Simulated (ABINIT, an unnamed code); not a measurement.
## CuCl (Nantokite): one start, several treatments of the self-energy

Aim: compare treatments of exchange, screening and correlation for the gap of CuCl (Nantokite).

Main program and level: ABINIT 10.8.3; PBE and many-body steps on it, plane waves.

The database entry behind the starting cell differs from later determinations by our own check (0.1 to 0.3 % short, probably kX units), so it need not match the best structure at ambient conditions.

In doubt: a PseudoDojo file used here is known to give poor structures and forces, which bears on pressures, cells, forces and phonons.

**1. Set-up**

It takes space group F-43m (No. 216, cubic). Conventional cell: a = 5.406 Å, b = 5.406 Å, c = 5.406 Å, α = 90.00°, β = 90.00°, γ = 90.00°. Nearest to Cu lie 4 Cl at 2.34 Å. Nearest to Cl lie 4 Cu at 2.34 Å. Farther neighbours and most contacts between anions are not listed.

The cell and positions come from the Crystallography Open Database and are kept as given unless a step says otherwise.

**2. Empty states on the mesh, 6×6×6 mesh, 375 bands**

This step: ABINIT 10.8.3; DFT, PBE, plane waves, norm-conserving pseudopotentials.

The sums over transitions need many empty states on a uniform mesh; this step solves for them.

run.abi reads:

```
acell 3*1.0 Angstrom
rprim 
  -0.000000000000 2.702850000000 2.702850000000
  2.702850000000 -0.000000000000 2.702850000000
  2.702850000000 2.702850000000 -0.000000000000
ntypat 2
znucl 29 17
natom 2
typat 1 2
xred 
  0.000000000000 0.000000000000 0.000000000000
  0.250000000000 0.250000000000 0.250000000000
pp_dirpath "pseudos"
pseudos "Cu.upf, Cl.upf"
ecut 42
ngkpt 6 6 6
nshiftk 1
shiftk 0 0 0
kptopt 1
chksymbreak 0
irdden 1
istwfk *1
nband 375
prtvol 0
optdriver 6
gwr_task "HDIAGO"
paral_kgb 0
occopt 1
indata_prefix "in"
outdata_prefix "out"
tmpdata_prefix "tmp"
```

Command:

```console
$ OMP_NUM_THREADS=1 mpirun -n 8 abinit run.abi > log
```

What it wrote:

```text
.Version 10.8.3 of ABINIT. v10.8.2 released Aug 2026.

 Symmetries : space group F-4 3 m (#216); Bravais cF (face-center cubic)
[... echo of the input left out ...]
== DATASET  1 ==================================================================
-   mpi_nproc: 8, omp_nthreads: 1 (-1 if OMP is not activated)

--- !DatasetInfo
iteration_state: {dtset: 1, }
dimensions: {natom: 2, nkpt: 16, mband: 375, nsppol: 1, nspinor: 1, nspden: 1, mpw: 3490, }
cutoff_energies: {ecut:  42.0, pawecutdg:  -1.0, }
[...]
Direct band gap semiconductor
 Fundamental gap:     0.533 (eV)
   VBM:     4.477 (eV) at k: [ 0.0000E+00,  0.0000E+00,  0.0000E+00]
   CBM:     5.010 (eV) at k: [ 0.0000E+00,  0.0000E+00,  0.0000E+00]
 Direct gap:         0.533 (eV) at k: [ 0.0000E+00,  0.0000E+00,  0.0000E+00]

== END DATASET(S) ==============================================================
================================================================================

 -outvars: echo values of variables after computation  --------
           etotal      0.0000000000E+00
            nband         375
             nkpt          16
          spgroup         216
 [... the other variables as echoed above ...]

 Calculation completed.
```

It took 71 s on 8 MPI ranks of Arm Neoverse V1, shared host; peak memory 5.7 GiB; 9.5 min of CPU time.

This step gave:

```yaml
gap: 0.5332 eV
k_of_the_valence_top: 0, 0, 0
k_of_the_conduction_bottom: 0, 0, 0
least_direct_gap: 0.5332 eV
k_points_computed: 16
lowest_point_of_the_top_converged_band_above_the_valence_top: 237.5417 eV
```

On this mesh the gap is 0.533 eV.

The density comes from a self-consistent run that is not shown.

**3. Screening, 6×6×6 mesh, 157 bands, screening to 212.2 eV**

The RPA dielectric matrix is built and inverted for each q.

This step: RPA screening on PBE, plane waves, norm-conserving pseudopotentials.

Edit run.abi of step 2 so:

```diff
@@ -20,10 +20,11 @@
 chksymbreak 0
-irdden 1
 istwfk *1
-nband 375
-prtvol 0
-optdriver 6
-gwr_task "HDIAGO"
-paral_kgb 0
 occopt 1
+irdwfk 1
+optdriver 3
+nband 157
+ecuteps 7.8
+inclvkb 2
+awtr 1
+symchi 1
 indata_prefix "in"
```

What it wrote:

```text
.Version 10.8.3 of ABINIT. v10.8.2 released Aug 2026.

 Symmetries : space group F-4 3 m (#216); Bravais cF (face-center cubic)
[... echo of the input left out ...]
== DATASET  1 ==================================================================
-   mpi_nproc: 8, omp_nthreads: 1 (-1 if OMP is not activated)

--- !DatasetInfo
iteration_state: {dtset: 1, }
dimensions: {natom: 2, nkpt: 16, mband: 157, nsppol: 1, nspinor: 1, nspden: 1, mpw: 3490, }
cutoff_energies: {ecut:  42.0, pawecutdg:  -1.0, }
electrons: {nelect:   2.60000000E+01, charge:   0.00000000E+00, occopt:   1.00000000E+00, tsmear:   1.00000000E-02, }

 SCREENING: Calculation of the susceptibility and dielectric matrices

 Based on a program developped by R.W. Godby, V. Olevano, G. Onida, and L. Reining.
 Incorporated in ABINIT by V. Olevano, G.-M. Rignanese, and M. Torrent.
.Using double precision arithmetic ; gwpc =  8

[... cell and pseudopotentials left out ...]
--------------------------------------------------------------------------------

 ==== K-mesh for the wavefunctions ====
 Number of points in the irreducible wedge :    16
[... list of points left out ...]
 Together with 24 symmetry operations and time-reversal symmetry
 yields   216 points in the full Brillouin Zone.

 ==== Q-mesh for the screening function ====
 Number of points in the irreducible wedge :    16
[... list of points left out ...]
 Together with 24 symmetry operations and time-reversal symmetry
 yields   216 points in the full Brillouin Zone.

 setmesh: FFT mesh size selected  =    30x   30x   30
          total number of points  =        27000

 vcoul_init : cutoff-mode = AUXILIARY_FUNCTION
 q-points for optical limit:   1
     1)      0.000010    0.000020    0.000030

- screening: taking advantage of time-reversal symmetry
- Maximum band index for partially occupied states nbvw = 13
- Remaining bands to be divided among processors   nbcw = 144
- Number of bands treated by each node ~18

 Number of electrons calculated from density =   26.0000; Expected =   26.0000
 average of density, n =  0.097562
 r_s =    1.3475
 omega_plasma =   30.1298 [eV]

 calculating chi0 at frequencies [eV] :
  1    0.000000E+00    0.000000E+00
  2    0.000000E+00    3.012979E+01

--------------------------------------------------------------------------------
  q-point number  1        q = ( 0.000000, 0.000000, 0.000000) [r.l.u.]
--------------------------------------------------------------------------------
[... chi0 elements left out ...]
 For q-point:  0.000010 0.000020 0.000030
  dielectric constant =   7.7759
  dielectric constant without local fields =   8.1946

  Average fulfillment of the sum rule on Im[epsilon] for q-point    1 :     59.45  [%]
[... wings left out ...]
  q-point number  2        q = ( 0.166667, 0.000000, 0.000000) [r.l.u.]
--------------------------------------------------------------------------------
[... chi0 elements left out ...]
  Average fulfillment of the sum rule on Im[epsilon] for q-point    2 :     69.63  [%]

 [... 14 further q-points ...]
```

Elapsed: 3.3 min, on 8 MPI ranks; peak memory 2.8 GiB.

Numbers from this step:

```
ε∞ with local fields, on this mesh, along the program's q direction : 7.776
the same without local fields                                       : 8.195
plasma frequency                                                    : 30.13 eV
plane waves in the screening matrix                                 : 283
```

Local fields lower ε∞ by 5 %.

**4. G0W0, Godby-Needs plasmon pole**

The self-energy is evaluated for the states that the input lists, and the levels follow from it, in one-shot runs by the linearised quasiparticle equation.

This step: G0W0 on PBE, plane waves, norm-conserving pseudopotentials.

Edit run.abi of step 3 so:

```diff
@@ -23,8 +23,15 @@
 irdwfk 1
-optdriver 3
+optdriver 4
 nband 157
+gwcalctyp 0
+ecutsigx 42
+symsigma 1
+nkptgw 1
+kptgw 
+  0.0000000000 0.0000000000 0.0000000000
+bdgw 
+  11 17
 ecuteps 7.8
-inclvkb 2
-awtr 1
-symchi 1
+irdscr 1
+ppmodel 1
 indata_prefix "in"
```

What it wrote:

```text
.Version 10.8.3 of ABINIT. v10.8.2 released Aug 2026.

 Symmetries : space group F-4 3 m (#216); Bravais cF (face-center cubic)
[... echo of the input left out ...]
== DATASET  1 ==================================================================
-   mpi_nproc: 8, omp_nthreads: 1 (-1 if OMP is not activated)

--- !DatasetInfo
iteration_state: {dtset: 1, }
dimensions: {natom: 2, nkpt: 16, mband: 157, nsppol: 1, nspinor: 1, nspden: 1, mpw: 3490, }
cutoff_energies: {ecut:  42.0, pawecutdg:  -1.0, }
electrons: {nelect:   2.60000000E+01, charge:   0.00000000E+00, occopt:   1.00000000E+00, tsmear:   1.00000000E-02, }

 SIGMA: Calculation of the GW corrections

 Based on a program developped by R.W. Godby, V. Olevano, G. Onida, and L. Reining.
 Incorporated in ABINIT by V. Olevano, G.-M. Rignanese, and M. Torrent.
.Using double precision arithmetic ; gwpc =  8

[... cell and pseudopotentials left out ...]
--------------------------------------------------------------------------------

 ==== K-mesh for the wavefunctions ====
 Number of points in the irreducible wedge :    16
[... list of points left out ...]
 Together with 24 symmetry operations and time-reversal symmetry
 yields   216 points in the full Brillouin Zone.

 ==== Q-mesh for screening function ====
 Number of points in the irreducible wedge :    16
[... list of points left out ...]
 Together with 24 symmetry operations and time-reversal symmetry
 yields   216 points in the full Brillouin Zone.

 vcoul_init : cutoff-mode = AUXILIARY_FUNCTION
 q-points for optical limit:   1
     1)      0.000010    0.000020    0.000030
 setmesh: FFT mesh size selected  =    45x   45x   45
          total number of points  =        91125

 Number of electrons calculated from density =   26.0000; Expected =   26.0000
 average of density, n =  0.097562
 r_s =    1.3475
 omega_plasma =   30.1298 [eV]

 === KS Band Gaps ===
  >>>> For spin  1
   Minimum direct gap =   0.5332 [eV], located at k-point      :   0.0000  0.0000  0.0000
   Fundamental gap    =   0.5332 [eV], Top of valence bands at :   0.0000  0.0000  0.0000
                                       Bottom of conduction at :   0.0000  0.0000  0.0000
 SIGMA fundamental parameters:
 PLASMON POLE MODEL  1
 number of plane-waves for SigmaX                 3479
 number of plane-waves for SigmaC and W            283
 number of plane-waves for wavefunctions          3479
 number of bands                                   157
 number of independent spin polarizations            1
 number of spinorial components                      1
 number of k-points in IBZ                          16
 number of q-points in IBZ                          16
 number of symmetry operations                      24
 number of k-points in BZ                          216
 number of q-points in BZ                          216
 number of frequencies for dSigma/dE                 9
 frequency step for dSigma/dE [eV]                0.25
 number of omega for Sigma on real axis              0
 max omega for Sigma on real axis  [eV]           0.00
 zcut for avoiding poles [eV]                     0.10

 EPSILON^-1 parameters (SCR file):
 dimension of the eps^-1 matrix on file            283
 dimension of the eps^-1 matrix used               283
 number of plane-waves for wavefunctions          3479
 number of bands                                   157
 number of q-points in IBZ                          16
 number of frequencies                               2
 number of real frequencies                          1
 number of imag frequencies                          1

 matrix elements of self-energy operator (all in [eV])

 Perturbative Calculation

--- !SelfEnergy_ee
iteration_state: {dtset: 1, }
kpoint     : [   0.000,    0.000,    0.000, ]
spin       : 1
KS_gap     :    0.533
QP_gap     :    1.192
Delta_QP_KS:    0.659
data: !SigmaeeData |
     Band     E0 <VxcDFT>   SigX SigC(E0)      Z dSigC/dE  Sig(E)    E-E0       E
       11   4.477 -28.889 -35.822   6.169   0.747  -0.339 -29.460  -0.570   3.907
       12   4.477 -28.889 -35.822   6.169   0.747  -0.339 -29.460  -0.570   3.907
       13   4.477 -28.889 -35.822   6.169   0.747  -0.339 -29.460  -0.570   3.907
       14   5.010 -10.304  -6.076  -4.120   0.821  -0.218 -10.215   0.089   5.099
       15  11.118 -11.252  -6.005  -4.614   0.816  -0.225 -10.735   0.517  11.635
       16  11.118 -11.252  -6.005  -4.614   0.816  -0.225 -10.735   0.517  11.635
       17  11.118 -11.252  -6.005  -4.614   0.816  -0.225 -10.735   0.517  11.635

== END DATASET(S) ==============================================================
================================================================================

 -outvars: echo values of variables after computation  --------
           etotal      0.0000000000E+00
            nband         157
             nkpt          16
          spgroup         216
 [... the other variables as echoed above ...]

 Calculation completed.
```

The job ended after 12 s (8 MPI ranks; peak memory 2.3 GiB; 95 s of CPU time).

Numbers from this step:

```
G0W0 gap on the points computed              : 1.192 eV
starting gap on the mesh                     : 0.5332 eV
k of the valence top                         : 0, 0, 0
k of the conduction bottom                   : 0, 0, 0
Z at the valence top                         : 0.747
Z at the conduction bottom                   : 0.821
least direct G0W0 gap on the computed points : 1.192 eV
```

The gap on the mesh goes from 0.53 eV to 1.19 eV, a correction of +0.66 eV.

**5. G0W0, Engel-Farid plasmon pole**

Edit run.abi of step 4 so:

```diff
@@ -35,3 +35,3 @@
 irdscr 1
-ppmodel 1
+ppmodel 4
 indata_prefix "in"
```

What it wrote:

```text
.Version 10.8.3 of ABINIT. v10.8.2 released Aug 2026.

 Symmetries : space group F-4 3 m (#216); Bravais cF (face-center cubic)
[... echo of the input left out ...]
== DATASET  1 ==================================================================
-   mpi_nproc: 8, omp_nthreads: 1 (-1 if OMP is not activated)

--- !DatasetInfo
iteration_state: {dtset: 1, }
dimensions: {natom: 2, nkpt: 16, mband: 157, nsppol: 1, nspinor: 1, nspden: 1, mpw: 3490, }
cutoff_energies: {ecut:  42.0, pawecutdg:  -1.0, }
electrons: {nelect:   2.60000000E+01, charge:   0.00000000E+00, occopt:   1.00000000E+00, tsmear:   1.00000000E-02, }

 SIGMA: Calculation of the GW corrections

 Based on a program developped by R.W. Godby, V. Olevano, G. Onida, and L. Reining.
 Incorporated in ABINIT by V. Olevano, G.-M. Rignanese, and M. Torrent.
.Using double precision arithmetic ; gwpc =  8

[... cell and pseudopotentials left out ...]
--------------------------------------------------------------------------------

 ==== K-mesh for the wavefunctions ====
 Number of points in the irreducible wedge :    16
[... list of points left out ...]
 Together with 24 symmetry operations and time-reversal symmetry
 yields   216 points in the full Brillouin Zone.

 ==== Q-mesh for screening function ====
 Number of points in the irreducible wedge :    16
[... list of points left out ...]
 Together with 24 symmetry operations and time-reversal symmetry
 yields   216 points in the full Brillouin Zone.

 vcoul_init : cutoff-mode = AUXILIARY_FUNCTION
 q-points for optical limit:   1
     1)      0.000010    0.000020    0.000030
 setmesh: FFT mesh size selected  =    45x   45x   45
          total number of points  =        91125

 Number of electrons calculated from density =   26.0000; Expected =   26.0000
[...]
number of q-points in BZ                          216
 number of frequencies for dSigma/dE                 9
 frequency step for dSigma/dE [eV]                0.25
 number of omega for Sigma on real axis              0
 max omega for Sigma on real axis  [eV]           0.00
 zcut for avoiding poles [eV]                     0.10

 EPSILON^-1 parameters (SCR file):
 dimension of the eps^-1 matrix on file            283
 dimension of the eps^-1 matrix used               283
 number of plane-waves for wavefunctions          3479
 number of bands                                   157
 number of q-points in IBZ                          16
 number of frequencies                               2
 number of real frequencies                          1
 number of imag frequencies                          1

 matrix elements of self-energy operator (all in [eV])

 Perturbative Calculation

--- !SelfEnergy_ee
iteration_state: {dtset: 1, }
kpoint     : [   0.000,    0.000,    0.000, ]
spin       : 1
KS_gap     :    0.533
QP_gap     :    1.057
Delta_QP_KS:    0.523
data: !SigmaeeData |
     Band     E0 <VxcDFT>   SigX SigC(E0)      Z dSigC/dE  Sig(E)    E-E0       E
       11   4.477 -28.889 -35.822   6.064   0.769  -0.301 -29.557  -0.668   3.809
       12   4.477 -28.889 -35.822   6.064   0.769  -0.301 -29.557  -0.668   3.809
       13   4.477 -28.889 -35.822   6.064   0.769  -0.301 -29.557  -0.668   3.809
       14   5.010 -10.304  -6.076  -4.401   0.833  -0.200 -10.448  -0.144   4.866
       15  11.118 -11.252  -6.005  -4.808   0.826  -0.210 -10.889   0.363  11.481
       16  11.118 -11.252  -6.005  -4.808   0.826  -0.210 -10.889   0.363  11.481
       17  11.118 -11.252  -6.005  -4.808   0.826  -0.210 -10.889   0.363  11.481

== END DATASET(S) ==============================================================
================================================================================

 -outvars: echo values of variables after computation  --------
           etotal      0.0000000000E+00
            nband         157
             nkpt          16
          spgroup         216
 [... the other variables as echoed above ...]

 Calculation completed.
```

It took 7.8 s on 8 MPI ranks; peak memory 1.6 GiB; 62 s of CPU time.

This step gave:

| Quantity | Value |
| --- | --- |
| G0W0 gap on the points computed | 1.057 eV |
| starting gap on the mesh | 0.5332 eV |
| k of the valence top | 0, 0, 0 |
| k of the conduction bottom | 0, 0, 0 |
| Z at the valence top | 0.769 |
| Z at the conduction bottom | 0.833 |
| least direct G0W0 gap on the computed points | 1.057 eV |

Against G0W0 in ABINIT (6×6×6 mesh, 157 bands, screening to 212.2 eV, Godby-Needs plasmon pole), the gap moves by −0.135 eV.

[end of part 1 of 2]

[Paths, hosts, dates, memory and timing lines, banners, echoed tables and standing remarks are left out of the program output.]

[Logs are printed without paths, hosts, clocks, repeated set-up lines and the standing remarks that a program may print on its own settings, such as how far it seeks lower states.]

[Runs of the session that timed out or met a known fault of the program may be left out.]

[Hosts, paths, dates, database ids (printed as entryN), source tags and the programs' standing remarks are cut or masked in the printed files.]

[G0W0 gaps are taken among the corrected bands and points alone; a level outside them can change the order at an edge.]

[Where the unnamed code stands beside ABINIT at settings called matched, ABINIT's density can come from a denser mesh and the files from another edition; pairs whose starting gaps differed by over 0.03 eV were left out, so agreement reads better than it is.]
